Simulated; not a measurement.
## Charge state +1 of Sr_Si in Si3N4 (P6_3/m)

Aim: the structure, spin and electronic states of Sr_Si in Si3N4 (P6_3/m) with charge +1. The model is a cell of 126 host atoms with 1 Si taken out and 1 Sr put in.

Calculated with an electronic-structure code; plane-wave PAW DFT, PBEsol; relaxation and single points of a defect supercell at fixed charge in a uniform background.

## 1. Set-up

The cell holds 126 atoms: 53 Si, 72 N and 1 Sr. Cell: a = 13.206 Å, b = 13.206 Å, c = 8.731 Å, α = 90.0°, β = 90.0°, γ = 120.0°. It derives from Si3N4 (space group P6_3/m). Nearest the centre at fractional (0.353, 0.473, 0.583): Sr44 at 0.00 Å, N62 at 1.73 Å, N113 at 1.74 Å, N71 at 1.74 Å, N67 at 1.74 Å, Si86 at 2.91 Å, Si2 at 2.91 Å, Si56 at 3.00 Å. The cell carries charge +1.

The host's dielectric constants go in as inputs: (4.29, 4.29, 4.37) for the electrons alone, (8.29, 8.29, 8.25) with the ions, from a response run on this crystal (DFPT, PBEsol) at that run's own cell.

The cell's shortest repeat is 8.7 Å.

The total moment is held at 1 μB.

## 2. Relaxing the atoms, PBEsol

Random displacements of about 0.05 Å break the site symmetry at the start, so that the relaxation can reach a distorted minimum if there is one. Forces are taken at one point at (¼, ¼, ¼). The cell holds 1 electron fewer than the neutral one, with a uniform background that keeps it neutral on the whole. The electron count is odd, so at least one spin is unpaired; this run locks the moment at 1 μB.

Contents of qp1_M1.relax/input.yaml:

```yaml
crystal:
  lattice:
    - [11.43668588, 6.60297367, 0.0]
    - [-11.43668588, 6.60297367, 0.0]
    - [0.0, 0.0, 8.73076733]
  atoms:
    - { symbol: Si, position: [0.01950046, 0.80655545, 0.25] }
    - { symbol: Si, position: [0.3528338, 0.47322211, 0.25] }
    - { symbol: Si, position: [0.68616713, 0.13988878, 0.25] }
    - { symbol: Si, position: [0.21294502, 0.01950046, 0.08333333] }
    - { symbol: Si, position: [0.54627835, 0.68616713, 0.08333333] }
    - { symbol: Si, position: [0.87961168, 0.3528338, 0.08333333] }
    - { symbol: Si, position: [0.13988878, 0.45372165, 0.08333333] }
    - { symbol: Si, position: [0.47322211, 0.12038832, 0.08333333] }
    - { symbol: Si, position: [0.80655545, 0.78705498, 0.08333333] }
    - { symbol: Si, position: [0.19344455, 0.21294502, 0.25] }
    - { symbol: Si, position: [0.52677789, 0.87961168, 0.25] }
    - { symbol: Si, position: [0.86011122, 0.54627835, 0.25] }
    - { symbol: Si, position: [0.12038832, 0.6471662, 0.25] }
    - { symbol: Si, position: [0.45372165, 0.31383287, 0.25] }
    - { symbol: Si, position: [0.78705498, 0.98049954, 0.25] }
    - { symbol: Si, position: [0.31383287, 0.86011122, 0.08333333] }
    - { symbol: Si, position: [0.6471662, 0.52677789, 0.08333333] }
    - { symbol: Si, position: [0.98049954, 0.19344455, 0.08333333] }
    - { symbol: "N", position: [0.0, 0.66666667, 0.25] }
    - { symbol: "N", position: [0.33333333, 0.33333333, 0.25] }
    - { symbol: "N", position: [0.66666667, 0.0, 0.25] }
    - { symbol: "N", position: [0.0, 0.33333333, 0.08333333] }
    - { symbol: "N", position: [0.33333333, 0.0, 0.08333333] }
    - { symbol: "N", position: [0.66666667, 0.66666667, 0.08333333] }
    - { symbol: "N", position: [0.21345843, 0.45653274, 0.25] }
    - { symbol: "N", position: [0.54679176, 0.12319941, 0.25] }
    - { symbol: "N", position: [0.8801251, 0.78986608, 0.25] }
    - { symbol: "N", position: [0.09025902, 0.8801251, 0.08333333] }
    - { symbol: "N", position: [0.42359235, 0.54679176, 0.08333333] }
    - { symbol: "N", position: [0.75692569, 0.21345843, 0.08333333] }
    - { symbol: "N", position: [0.12319941, 0.57640765, 0.08333333] }
    - { symbol: "N", position: [0.45653274, 0.24307431, 0.08333333] }
    - { symbol: "N", position: [0.78986608, 0.90974098, 0.08333333] }
    - { symbol: "N", position: [0.21013392, 0.09025902, 0.25] }
    - { symbol: "N", position: [0.54346726, 0.75692569, 0.25] }
    - { symbol: "N", position: [0.87680059, 0.42359235, 0.25] }
    - { symbol: "N", position: [0.1198749, 0.21013392, 0.08333333] }
    - { symbol: "N", position: [0.45320824, 0.87680059, 0.08333333] }
    - { symbol: "N", position: [0.78654157, 0.54346726, 0.08333333] }
    - { symbol: "N", position: [0.24307431, 0.78654157, 0.25] }
    - { symbol: "N", position: [0.57640765, 0.45320824, 0.25] }
    - { symbol: "N", position: [0.90974098, 0.1198749, 0.25] }
    - { symbol: Si, position: [0.01950046, 0.80655545, 0.58333333] }
    - { symbol: Sr, position: [0.3528338, 0.47322211, 0.58333333] }
    - { symbol: Si, position: [0.68616713, 0.13988878, 0.58333333] }
    - { symbol: Si, position: [0.21294502, 0.01950046, 0.41666667] }
    - { symbol: Si, position: [0.54627835, 0.68616713, 0.41666667] }
    - { symbol: Si, position: [0.87961168, 0.3528338, 0.41666667] }
    - { symbol: Si, position: [0.13988878, 0.45372165, 0.41666667] }
    - { symbol: Si, position: [0.47322211, 0.12038832, 0.41666667] }
    - { symbol: Si, position: [0.80655545, 0.78705498, 0.41666667] }
    - { symbol: Si, position: [0.19344455, 0.21294502, 0.58333333] }
    - { symbol: Si, position: [0.52677789, 0.87961168, 0.58333333] }
    - { symbol: Si, position: [0.86011122, 0.54627835, 0.58333333] }
    - { symbol: Si, position: [0.12038832, 0.6471662, 0.58333333] }
    - { symbol: Si, position: [0.45372165, 0.31383287, 0.58333333] }
    - { symbol: Si, position: [0.78705498, 0.98049954, 0.58333333] }
    - { symbol: Si, position: [0.31383287, 0.86011122, 0.41666667] }
    - { symbol: Si, position: [0.6471662, 0.52677789, 0.41666667] }
    - { symbol: Si, position: [0.98049954, 0.19344455, 0.41666667] }
    - { symbol: "N", position: [0.0, 0.66666667, 0.58333333] }
    - { symbol: "N", position: [0.33333333, 0.33333333, 0.58333333] }
    - { symbol: "N", position: [0.66666667, 0.0, 0.58333333] }
    - { symbol: "N", position: [0.0, 0.33333333, 0.41666667] }
    - { symbol: "N", position: [0.33333333, 0.0, 0.41666667] }
    - { symbol: "N", position: [0.66666667, 0.66666667, 0.41666667] }
    - { symbol: "N", position: [0.21345843, 0.45653274, 0.58333333] }
    - { symbol: "N", position: [0.54679176, 0.12319941, 0.58333333] }
    - { symbol: "N", position: [0.8801251, 0.78986608, 0.58333333] }
    - { symbol: "N", position: [0.09025902, 0.8801251, 0.41666667] }
    - { symbol: "N", position: [0.42359235, 0.54679176, 0.41666667] }
    - { symbol: "N", position: [0.75692569, 0.21345843, 0.41666667] }
    - { symbol: "N", position: [0.12319941, 0.57640765, 0.41666667] }
    - { symbol: "N", position: [0.45653274, 0.24307431, 0.41666667] }
    - { symbol: "N", position: [0.78986608, 0.90974098, 0.41666667] }
    - { symbol: "N", position: [0.21013392, 0.09025902, 0.58333333] }
    - { symbol: "N", position: [0.54346726, 0.75692569, 0.58333333] }
    - { symbol: "N", position: [0.87680059, 0.42359235, 0.58333333] }
    - { symbol: "N", position: [0.1198749, 0.21013392, 0.41666667] }
    - { symbol: "N", position: [0.45320824, 0.87680059, 0.41666667] }
    - { symbol: "N", position: [0.78654157, 0.54346726, 0.41666667] }
    - { symbol: "N", position: [0.24307431, 0.78654157, 0.58333333] }
    - { symbol: "N", position: [0.57640765, 0.45320824, 0.58333333] }
    - { symbol: "N", position: [0.90974098, 0.1198749, 0.58333333] }
    - { symbol: Si, position: [0.01950046, 0.80655545, 0.91666667] }
    - { symbol: Si, position: [0.3528338, 0.47322211, 0.91666667] }
    - { symbol: Si, position: [0.68616713, 0.13988878, 0.91666667] }
    - { symbol: Si, position: [0.21294502, 0.01950046, 0.75] }
    - { symbol: Si, position: [0.54627835, 0.68616713, 0.75] }
    - { symbol: Si, position: [0.87961168, 0.3528338, 0.75] }
    - { symbol: Si, position: [0.13988878, 0.45372165, 0.75] }
    - { symbol: Si, position: [0.47322211, 0.12038832, 0.75] }
    - { symbol: Si, position: [0.80655545, 0.78705498, 0.75] }
    - { symbol: Si, position: [0.19344455, 0.21294502, 0.91666667] }
    - { symbol: Si, position: [0.52677789, 0.87961168, 0.91666667] }
    - { symbol: Si, position: [0.86011122, 0.54627835, 0.91666667] }
    - { symbol: Si, position: [0.12038832, 0.6471662, 0.91666667] }
    - { symbol: Si, position: [0.45372165, 0.31383287, 0.91666667] }
    - { symbol: Si, position: [0.78705498, 0.98049954, 0.91666667] }
    - { symbol: Si, position: [0.31383287, 0.86011122, 0.75] }
    - { symbol: Si, position: [0.6471662, 0.52677789, 0.75] }
    - { symbol: Si, position: [0.98049954, 0.19344455, 0.75] }
    - { symbol: "N", position: [0.0, 0.66666667, 0.91666667] }
    - { symbol: "N", position: [0.33333333, 0.33333333, 0.91666667] }
    - { symbol: "N", position: [0.66666667, 0.0, 0.91666667] }
    - { symbol: "N", position: [0.0, 0.33333333, 0.75] }
    - { symbol: "N", position: [0.33333333, 0.0, 0.75] }
    - { symbol: "N", position: [0.66666667, 0.66666667, 0.75] }
    - { symbol: "N", position: [0.21345843, 0.45653274, 0.91666667] }
    - { symbol: "N", position: [0.54679176, 0.12319941, 0.91666667] }
    - { symbol: "N", position: [0.8801251, 0.78986608, 0.91666667] }
    - { symbol: "N", position: [0.09025902, 0.8801251, 0.75] }
    - { symbol: "N", position: [0.42359235, 0.54679176, 0.75] }
    - { symbol: "N", position: [0.75692569, 0.21345843, 0.75] }
    - { symbol: "N", position: [0.12319941, 0.57640765, 0.75] }
    - { symbol: "N", position: [0.45653274, 0.24307431, 0.75] }
    - { symbol: "N", position: [0.78986608, 0.90974098, 0.75] }
    - { symbol: "N", position: [0.21013392, 0.09025902, 0.91666667] }
    - { symbol: "N", position: [0.54346726, 0.75692569, 0.91666667] }
    - { symbol: "N", position: [0.87680059, 0.42359235, 0.91666667] }
    - { symbol: "N", position: [0.1198749, 0.21013392, 0.75] }
    - { symbol: "N", position: [0.45320824, 0.87680059, 0.75] }
    - { symbol: "N", position: [0.78654157, 0.54346726, 0.75] }
    - { symbol: "N", position: [0.24307431, 0.78654157, 0.91666667] }
    - { symbol: "N", position: [0.57640765, 0.45320824, 0.91666667] }
    - { symbol: "N", position: [0.90974098, 0.1198749, 0.91666667] }
  host:
    repeats: [1, 1, 3]
    atoms:
      - { symbol: Si, position: [0.01950046, 0.80655545, 0.75] }
      - { symbol: Si, position: [0.3528338, 0.47322211, 0.75] }
      # ... 40 more atoms of the perfect host
total_charge: 1
basis:
  ecutwfc: 420
  xc_grid: 2
hamiltonian:
  xc: pbesol
  pseudopotentials: { kind: paw, paw: { folder: soft_1 }, xc_functional: pbe }
kpoints:
  mp_grid: { grid: [1, 1, 1], shift: [0.25, 0.25, 0.25] }
magnetization:
  spin_polarized: true
  initial_magnetization: 1
  spin_locking: { lock_magnetization: hard }
scf:
  occupations: { method: fixed }
  max_iter: 100
output:
  forces: true
  charged_corrections:
    epsilon: [4.29, 4.29, 4.37]
    static_epsilon: [8.29, 8.29, 8.25]
    defect_position: [0.352834, 0.473222, 0.583333]
relax:
  f_tol: 0.02
  max_steps: 80
  random_displacement: { amplitude: 0.05, seed: 3151 }
checkpoint:
  write: "../qp1_M1.relax.run"
  compress: false
  write_wavefunctions: true
  write_every: 100000
```

Launch:

```
> dft run input.yaml --threads 4 --pin off --max-ram 15073MiB --backend cpu --events-out ev --progress --plain --runs-dir out
```

Numbers of over 12 decimals in the logs are rounded to 6 here.

The log of the run:

```text
[... repeated set-up lines and file paths are left out, and long positions are rounded to six places ...]
Engine: dft, aarch64-unknown-linux-gnu
Pseudopotentials: kind: paw
Pseudopotential: Si, paw, valence charge 4, recommended cutoff 420 eV (normal), soft_1/Si.paw
Pseudopotential: N, paw, valence charge 5, recommended cutoff 420 eV (normal), soft_1/N.paw
Pseudopotential: Sr, paw, valence charge 10, recommended cutoff 420 eV (normal), soft_1/Sr.paw
Functional definition: PBEsol
  exchange = pbesol_x
  correlation = pbesol_c
Crystal: 126 atoms, lattice volume = 1318.628 Å³
Basis set: ecut = 420 eV, 25805 PW (Γ), exchange–correlation on 180×180×120 points (8 copies of the dense FFT grid, shifted against one another)
Bands: 417, of which v1, the nominal top of the filled ones, is band 291 counted from 1 (290 counted from 0)
Symmetry: 1 space group operations
k-points: 1
Non-local potential: Si, projectors of the file, l = 0: 2, l = 1: 2, l = 2: 1
Non-local potential: N, projectors of the file, l = 0: 2, l = 1: 2, l = 2: 1
Non-local potential: Sr, projectors of the file, l = 0: 3, l = 1: 2, l = 2: 2
PAW form: soft (Blöchl's): semilocal exchange-correlation on the pseudo side does not see the compensation charge
PAW frozen core: Si, regenerated for the run's functional, and the local potential with it (the file was generated under x = pbe(κ = 0.804, μ = 0.219515), c = pbe(β = 0.066725))
PAW frozen core: N, regenerated for the run's functional, and the local potential with it (the file was generated under x = pbe(κ = 0.804, μ = 0.219515), c = pbe(β = 0.066725))
PAW frozen core: Sr, regenerated for the run's functional, and the local potential with it (the file was generated under x = pbe(κ = 0.804, μ = 0.219515), c = pbe(β = 0.066725))
PAW one-centre angular grid: Si, 110 points (default); XC on 64 Gauss nodes
PAW one-centre angular grid: N, 110 points (default); XC on 64 Gauss nodes
PAW one-centre angular grid: Sr, 110 points (default); XC on 64 Gauss nodes
Initial density: superposition of atomic densities (chi_scale 0.1, normalization cell, long waves kept (reshape's long-wave potential 0.41 eV rms))
Starting moments: Σ|m| = 1 μB on 126 of 126 sites
Initial wavefunctions: pseudopotential atomic-orbital guess
Functional: x = pbesol(κ = 0.804, μ = 0.123457), c = pbesol(β = 0.046)
SCF iter   1: F=—  HF=-63933.683807 eV  |F-HF|=—  |Δ(HF+E_count)|=         —  Δρ=7.59e-2 (↑7.59e-2 ↓7.55e-2)  dr2=3.71e2  dr2_m=5.64e-2  M=1.000 μB ∫|m|=1.013 μB  β_m=0.30  ethr=3.10e-3  ⟨swp⟩=8.0  Hψ=3170  notcnv=0  defer=248
preconditioner: auto → Resta (q_TF=auto, 2.380 Å⁻¹)  ε∞=3.6  [insulator: Δε(μ)=0.018 eV  Ē_g=15.363 eV  n_scr=282 (ndim 8)  ℏωp=24.6 eV  f_vac=0.009  ε∞_Penn≈3.6]
spin=Collinear: Resta preconditioning applied to the charge; magnetization (m = ρ↑ − ρ↓) channel mixes plain (no charge-response kernel on spin).
SCF iter   2: F=—  HF=-63847.792825 eV  |F-HF|=—  |Δ(HF+E_count)|=    8.59e1  Δρ=3.95e-2 (↑3.95e-2 ↓3.93e-2)  dr2=1.08e2  dr2_m=2.20e-2  M=1.000 μB ∫|m|=1.034 μB  β_m=0.45  ethr=3.10e-3  ⟨swp⟩=4.0  Hψ=1455  notcnv=0  defer=249
SCF iter   3: F=—  HF=-63825.125238 eV  |F-HF|=—  |Δ(HF+E_count)|=    2.27e1  Δρ=2.07e-2 (↑1.79e-2 ↓2.07e-2)  dr2=2.42e1  dr2_m=1.69e-1  M=1.000 μB ∫|m|=1.150 μB  β_m=0.48  ethr=3.10e-3  ⟨swp⟩=4.5  Hψ=1465  notcnv=0  defer=247
SCF iter   4: F=—  HF=-63821.119390 eV  |F-HF|=—  |Δ(HF+E_count)|=    4.01e0  Δρ=1.07e-2 (↑1.02e-2 ↓1.07e-2)  dr2=4.42e0  dr2_m=6.74e-2  M=1.000 μB ∫|m|=1.104 μB  β_m=0.64  ethr=3.10e-3  ⟨swp⟩=3.0  Hψ=1441  notcnv=0  defer=247
SCF iter   5: F=—  HF=-63821.204590 eV  |F-HF|=—  |Δ(HF+E_count)|=   8.52e-2  Δρ=1.03e-2 (↑6.42e-3 ↓1.03e-2)  dr2=7.44e0  dr2_m=1.16e-1  M=1.000 μB ∫|m|=1.082 μB  β_m=0.55  ethr=7.60e-4  ⟨swp⟩=3.0  Hψ=1455  notcnv=0  defer=249
[...]
NSCF: frozen V_eff on 1 k-points
[...]
SCF converged after 4 iterations
Magnetization: 1.0000 μB (291.0000 up, 290.0000 down)
Absolute magnetization: 2.7490 μB (∫|ρ↑−ρ↓|, with the PAW one-centre terms)
Spin contamination: 0.8998 ħ² per cell (⟨S²⟩ above its minimum at these occupations)
Per-site moments (μB) at R_I (Å): [(0.000520713, 0.710695), (0.00073893, 0.684240), (0.000348464, 0.708326), [... 123 left out ...]
Free energy (F): -63834.892541 eV
Harris-Foulkes:  -63834.892541 eV  (|F-HF|=1.51e-8)
Internal energy: -63834.892541 eV  (E = F + TS)
E sigma→0 (E₀):  -63834.892541 eV
Fermi energy:    8.008624 (↑ 7.986126, ↓ 8.008624) eV
--- Per-component energies (eV) ---
  E_band       = 453.664172
  E_kinetic    = 12153.785602
  E_local      = -18766.185297  (includes V_loc(G=0)·N_el)
  E_nonlocal   = 3894.390937
  E_hartree    = 6524.510776
  E_xc         = -7490.259527
  E_vxc        = -8236.840950  (∫ρ·V_xc dr)
  E_paw        = -37938.526401  (= ΣΔE_a)
  E_vpaw       = -1640.573609  (= ΣTr[D̂ρ^β])
  E_aug_tail   = 0.064761  (compensation charges beyond the density's cutoff)
  E_ewald      = -22216.503571
  E_core_change = 3.830180  (= ΣΔE_core)
  E_smearing   = -0.000000  (= −TS)
  E_closure    = 0.000000  (closes the sum)
  E_deformation_potential = 16.496674  (in the stress; not in F)
  Σ components = -63834.892541   (vs F -63834.892541, Δ=0.00e0)
--- Forces (eV/Å), atoms counted from 1 ---
  atom   1  Si    -0.00060354    -0.00077633    -0.00139650
  atom   2  Si     0.00114030    -0.01537134    -0.00095927
  [... 41 atoms left out ...]
  atom  44  Sr     0.01598829     0.00608233    -0.00446200
  [... 2 atoms left out ...]
  atom  47  Si     0.00389791     0.00146276     0.00969063
  [... 4 atoms left out ...]
  atom  52  Si    -0.00778338     0.00204507    -0.00124090
  [... 3 atoms left out ...]
  atom  56  Si    -0.01419740     0.00507429    -0.00027318
  [... 5 atoms left out ...]
  atom  62  N     -0.00149547    -0.00870395     0.00168920
  [... 4 atoms left out ...]
  atom  67  N     -0.01214891    -0.01359900    -0.00016484
  [... 3 atoms left out ...]
  atom  71  N     -0.00755780     0.01146279     0.00182061
  [... 14 atoms left out ...]
  atom  86  Si    -0.00579300    -0.00096629    -0.00392665
  [... 26 atoms left out ...]
  atom 113  N      0.00571971     0.00814199    -0.00839388
  [... 13 atoms left out ...]
  max |Σ_I F_I| component: 8.47e-5 eV/Å
--- Charged-cell corrections in eV (Makov–Payne, q = +1.000 e, ε = [8.290, 8.290, 8.250]) ---
  F (periodic)     = -63834.892541  (uncorrected; the corrections below are reported, never added to it)
  E_corr1          = +0.218289  (monopole, q²α_M/2ε̄L, of the cell on which ε is isotropic)
  F Makov-Payne    = -63834.674251  (F + E_corr1; no measured alignment; for a localised charge, not one spread in a band: unchecked)
  no potential alignment in this run, which stands beside a crystal: run the host's input off dft write-host-input, and read the two finished runs by dft place-levels (neither reads a slab, a wire or a sheet, whose cell leaves a vacuum)
--- Band table (eV) ---
  k-point 0 ↑: bands = ["-23.8238", "-9.8156", "-9.6708", "-9.5522", [... 409 left out ...] "17.2159", "17.2614", "17.2956", "17.3118"]
  k-point 0 ↓: bands = ["-23.7542", "-9.7950", "-9.6605", "-9.5340", [... 409 left out ...] "17.2185", "17.2652", "17.2961", "17.3175"]
--- Relaxed structure (10 steps of the walk, 10 accepted, 0 SCFs on fresh bases) ---
  F+E_penalty+E_count = -63834.89254058 eV   max|allowed force component| = 1.599e-2 eV/Å
  atoms:
    - { symbol: Si, position: [0.018128, 0.805184, 0.247973] }
    - { symbol: Si, position: [0.352319, 0.479459, 0.244657] }
    [... 41 atoms left out ...]
    - { symbol: Sr, position: [0.362748, 0.454298, 0.580347] }
    [... 2 atoms left out ...]
    - { symbol: Si, position: [0.556788, 0.698089, 0.412542] }
    [... 4 atoms left out ...]
    - { symbol: Si, position: [0.177588, 0.190955, 0.584205] }
    [... 3 atoms left out ...]
    - { symbol: Si, position: [0.465835, 0.302236, 0.584315] }
    [... 5 atoms left out ...]
    - { symbol: N, position: [0.324129, 0.270247, 0.585316] }
    [... 4 atoms left out ...]
    - { symbol: N, position: [0.188220, 0.450202, 0.583615] }
    [... 3 atoms left out ...]
    - { symbol: N, position: [0.434780, 0.571917, 0.380394] }
    [... 14 atoms left out ...]
    - { symbol: Si, position: [0.352437, 0.479242, 0.920216] }
    [... 26 atoms left out ...]
    - { symbol: N, position: [0.434931, 0.569201, 0.783159] }
    [... 13 atoms left out ...]
```

Elapsed: 16 min, on 4 threads of Arm Neoverse V1, shared host; peak memory 5.6 GiB.

Step by step:

| step | energy less that of the first step (eV) | largest force component (eV/Å) |
| --- | --- | --- |
| 1 | 0.0000 | 12.2445 |
| 2 | -8.6578 | 7.4020 |
| 3 | -12.9305 | 2.5393 |
| 4 | -14.1336 | 0.6377 |
| 5 | -14.2402 | 0.6141 |
| 6 | -14.3131 | 0.2354 |
| 7 | -14.3260 | 0.1451 |
| 8 | -14.3280 | 0.1001 |
| 9 | -14.3350 | 0.0166 |
| 10 | -14.3350 | 0.0160 |

The atoms that moved most (Å, from the sites as typed, ahead of the random displacement, the mean shift of all atoms taken out):

| atom | dx | dy | dz | length |
| --- | --- | --- | --- | --- |
| N62 | 0.614 | -0.478 | 0.014 | 0.778 |
| N71 | -0.161 | 0.239 | -0.320 | 0.431 |
| N113 | -0.128 | 0.222 | 0.286 | 0.384 |
| Sr44 | 0.328 | -0.060 | -0.030 | 0.335 |
| N76 | 0.021 | -0.310 | 0.001 | 0.311 |
| N67 | -0.218 | -0.209 | -0.001 | 0.302 |
| Si56 | 0.269 | 0.003 | 0.005 | 0.269 |
| Si52 | 0.068 | -0.250 | 0.004 | 0.260 |

The largest force component ends at 0.0160 eV/Å, within the tolerance of 0.02 eV/Å. The energy fell by 14.33 eV, counted from the randomly displaced start.

Neighbours of Sr44 at the end:

| atom | distance (Å) |
| --- | --- |
| N71 | 2.211 |
| N113 | 2.214 |
| N62 | 2.220 |
| N67 | 2.278 |
| N83 | 2.744 |
| Si56 | 2.936 |
| Si2 | 2.961 |
| Si86 | 2.996 |

(Continued in part 2 of 2.)

[Logs are printed without paths, hosts, clocks, repeated set-up lines and the standing remarks that a program may print on its own settings, such as how far it seeks lower states.]

[Hosts, paths, dates, database ids (printed as entryN), source tags and the programs' standing remarks are cut or masked in the printed files.]

[A defect's name tells the site on which it was built; relaxed atoms can leave that site.]

[For some hosts the program warned that the k-mesh of the response run may be too coarse for force constants and the static dielectric constant; such warnings are not shown here.]
